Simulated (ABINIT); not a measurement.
# KF (Pm-3m): G0W0 in ABINIT against the exchange cutoff, part 2 of 2

How does the gap of KF (Pm-3m) converge in the exchange cutoff?

ABINIT 10.8.3; LDA and many-body steps on it, plane waves. Known limits of the many-body steps: not at the basis limit; coarse k mesh.

So far. Step 2 (Screening, 4×4×4 mesh, 27 bands, screening to 106.1 eV): Local fields lower ε∞ by 8 %. On a Γ-centred mesh this coarse the value itself is usually too large, while a short band sum pulls it down.

## Step 5: 14.4 Ha

Level of this step: G0W0 on LDA, plane waves, norm-conserving pseudopotentials (ABINIT).

The self-energy is evaluated for the states that the input lists, and the levels follow from it, in one-shot runs by the linearised quasiparticle equation.

run.abi reads:

```
acell 3*1.0 Angstrom
rprim 
  3.258955000000 0.000000000000 0.000000000000
  0.000000000000 3.258955000000 0.000000000000
  0.000000000000 0.000000000000 3.258955000000
ntypat 2
znucl 19 9
natom 2
typat 1 2
xred 
  0.000000000000 0.000000000000 0.000000000000
  0.500000000000 0.500000000000 0.500000000000
pp_dirpath "pseudos"
pseudos "K.upf, F.upf"
ecut 36
ngkpt 4 4 4
nshiftk 1
shiftk 0 0 0
kptopt 1
chksymbreak 0
istwfk *1
occopt 1
irdwfk 1
optdriver 4
nband 27
gwcalctyp 0
ecutsigx 14.4
symsigma 1
nkptgw 2
kptgw 
  0.5000000000 0.5000000000 0.0000000000
  0.0000000000 0.0000000000 0.0000000000
bdgw 
  6 10
  6 11
ecuteps 3.9
irdscr 1
ppmodel 1
indata_prefix "in"
outdata_prefix "out"
tmpdata_prefix "tmp"
```

The run is started by

```console
$ OMP_NUM_THREADS=1 mpirun -n 4 abinit run.abi > log
```

What it wrote:

```text
.Version 10.8.3 of ABINIT. v10.8.2 released Aug 2026.

 Symmetries : space group Pm -3 m (#221); Bravais cP (primitive cubic)
[... echo of the input left out ...]
== DATASET  1 ==================================================================
-   mpi_nproc: 4, omp_nthreads: 1 (-1 if OMP is not activated)

--- !DatasetInfo
iteration_state: {dtset: 1, }
dimensions: {natom: 2, nkpt: 10, mband: 27, nsppol: 1, nspinor: 1, nspden: 1, mpw: 2469, }
cutoff_energies: {ecut:  36.0, pawecutdg:  -1.0, }
[...]
Band     E0 <VxcDFT>   SigX SigC(E0)      Z dSigC/dE  Sig(E)    E-E0       E
[...]
10   8.882 -10.760  -4.733  -2.547   0.891  -0.122  -7.659   3.100  11.982
       11   8.882 -10.760  -4.733  -2.547   0.891  -0.122  -7.659   3.100  11.982

== END DATASET(S) ==============================================================
================================================================================

 -outvars: echo values of variables after computation  --------
           etotal      0.0000000000E+00
            nband          27
             nkpt          10
          spgroup         221
 [... the other variables as echoed above ...]

 Calculation completed.
```

Elapsed: 2.4 s, on 4 MPI ranks of Arm Neoverse V2, shared host; peak memory 0.1 GiB; 9.2 s of CPU time.

Numbers from this step:

- G0W0 gap on the points computed: 9.793 eV
- starting gap on the mesh: 5.937 eV
- k of the valence top: 0.5, 0.5, 0
- k of the conduction bottom: 0, 0, 0
- least direct G0W0 gap on the computed points: 9.858 eV

The gap on the mesh goes from 5.94 eV to 9.79 eV, a correction of +3.86 eV.

## Step 6: 25.2 Ha

Edit run.abi of step 5 so:

```diff
@@ -26,3 +26,3 @@
 gwcalctyp 0
-ecutsigx 14.4
+ecutsigx 25.2
 symsigma 1
```

What it wrote:

```text
.Version 10.8.3 of ABINIT. v10.8.2 released Aug 2026.

 Symmetries : space group Pm -3 m (#221); Bravais cP (primitive cubic)
[... echo of the input left out ...]
== DATASET  1 ==================================================================
-   mpi_nproc: 4, omp_nthreads: 1 (-1 if OMP is not activated)

--- !DatasetInfo
iteration_state: {dtset: 1, }
dimensions: {natom: 2, nkpt: 10, mband: 27, nsppol: 1, nspinor: 1, nspden: 1, mpw: 2469, }
cutoff_energies: {ecut:  36.0, pawecutdg:  -1.0, }
[...]
Band     E0 <VxcDFT>   SigX SigC(E0)      Z dSigC/dE  Sig(E)    E-E0       E
[...]
10   8.882 -10.760  -4.749  -2.547   0.891  -0.122  -7.673   3.086  11.969
       11   8.882 -10.760  -4.749  -2.547   0.891  -0.122  -7.673   3.086  11.969

== END DATASET(S) ==============================================================
================================================================================

 -outvars: echo values of variables after computation  --------
           etotal      0.0000000000E+00
            nband          27
             nkpt          10
          spgroup         221
 [... the other variables as echoed above ...]

 Calculation completed.
```

Run time: 2.4 s. Hardware: 4 MPI ranks; peak memory 0.11 GiB.

Numbers from this step:

```yaml
g0w0_gap_on_the_points_computed: 10.04 eV
starting_gap_on_the_mesh: 5.937 eV
k_of_the_valence_top: 0.5, 0.5, 0
k_of_the_conduction_bottom: 0, 0, 0
least_direct_g0w0_gap_on_the_computed_points: 10.11 eV
```

Against the run before, the gap moves by +0.252 eV.

## Step 7: 36 Ha

Edit run.abi of step 6 so:

```diff
@@ -26,3 +26,3 @@
 gwcalctyp 0
-ecutsigx 25.2
+ecutsigx 36
 symsigma 1
```

What it wrote:

```text
.Version 10.8.3 of ABINIT. v10.8.2 released Aug 2026.

 Symmetries : space group Pm -3 m (#221); Bravais cP (primitive cubic)
[... echo of the input left out ...]
== DATASET  1 ==================================================================
-   mpi_nproc: 4, omp_nthreads: 1 (-1 if OMP is not activated)

--- !DatasetInfo
iteration_state: {dtset: 1, }
dimensions: {natom: 2, nkpt: 10, mband: 27, nsppol: 1, nspinor: 1, nspden: 1, mpw: 2469, }
cutoff_energies: {ecut:  36.0, pawecutdg:  -1.0, }
[...]
Band     E0 <VxcDFT>   SigX SigC(E0)      Z dSigC/dE  Sig(E)    E-E0       E
[...]
10   8.882 -10.760  -4.750  -2.547   0.891  -0.122  -7.674   3.085  11.968
       11   8.882 -10.760  -4.750  -2.547   0.891  -0.122  -7.674   3.085  11.968

== END DATASET(S) ==============================================================
================================================================================

 -outvars: echo values of variables after computation  --------
           etotal      0.0000000000E+00
            nband          27
             nkpt          10
          spgroup         221
 [... the other variables as echoed above ...]

 Calculation completed.
```

Wall time 2.5 s (4 MPI ranks); peak memory 0.13 GiB; 9.7 s of CPU time.

This step gave:

* G0W0 gap on the points computed: 10.09 eV
* starting gap on the mesh: 5.937 eV
* k of the valence top: 0.5, 0.5, 0
* k of the conduction bottom: 0, 0, 0
* least direct G0W0 gap on the computed points: 10.15 eV

Against the run before, the gap moves by +0.047 eV.

## Step 8: The runs together

Times are wall times on 4 MPI ranks of Arm Neoverse V2, shared host, good to a factor of about two. A run's time includes the screening step that it read.

```csv
run,mesh,bands,screening cutoff (eV),DFT gap (eV),gap on the mesh (eV),direct (eV),ε∞ used,time
3.6 Ha,4×4×4,27,106.1,5.937,7.690,7.780,2.08,6.3 s
7.2 Ha,4×4×4,27,106.1,5.937,8.860,8.937,2.08,6.3 s
14.4 Ha,4×4×4,27,106.1,5.937,9.793,9.858,2.08,6.4 s
25.2 Ha,4×4×4,27,106.1,5.937,10.045,10.105,2.08,6.4 s
36 Ha,4×4×4,27,106.1,5.937,10.092,10.151,2.08,6.5 s
```

## Step 9: Summary of results

| Property | Result |
| --- | --- |
| 3.6 Ha | 7.690 eV |
| 7.2 Ha | 8.860 eV |
| 14.4 Ha | 9.793 eV |
| 25.2 Ha | 10.045 eV |
| 36 Ha | 10.092 eV |
| known limits | not at the basis limit; coarse k mesh |

**Reading.** The setting moved: exchange cutoff. From 3.6 Ha to 36 Ha the gap moves by +2.40 eV. The last step still moves it by +0.047 eV. Bands and screening cutoff are coupled, so a series along one setting does not show full convergence. Below the screening cutoff the correlation part is cut too. Bands and cutoff are finite, so the gap is not at the basis limit. The miss can reach some tenths of an eV and take either sign; the mesh is an error of its own. In the G0W0 runs levels were corrected at 2 k points alone, so a gap called «on the mesh» is the least over those, and an edge elsewhere would be missed. The 4×4×4 mesh is coarse for this cell, which bears on the long-range parts of exchange and screening.

[Paths, hosts, dates, memory and timing lines, banners, echoed tables and standing remarks are left out of the program output.]

[Logs are printed without paths, hosts, clocks, repeated set-up lines and the standing remarks that a program may print on its own settings, such as how far it seeks lower states.]

[Runs of the session that timed out or met a known fault of the program may be left out.]

[Hosts, paths, dates, database ids (printed as entryN), source tags and the programs' standing remarks are cut or masked in the printed files.]

[G0W0 gaps are taken among the corrected bands and points alone; a level outside them can change the order at an edge.]

[Where the unnamed code stands beside ABINIT at settings called matched, ABINIT's density can come from a denser mesh and the files from another edition; pairs whose starting gaps differed by over 0.03 eV were left out, so agreement reads better than it is.]
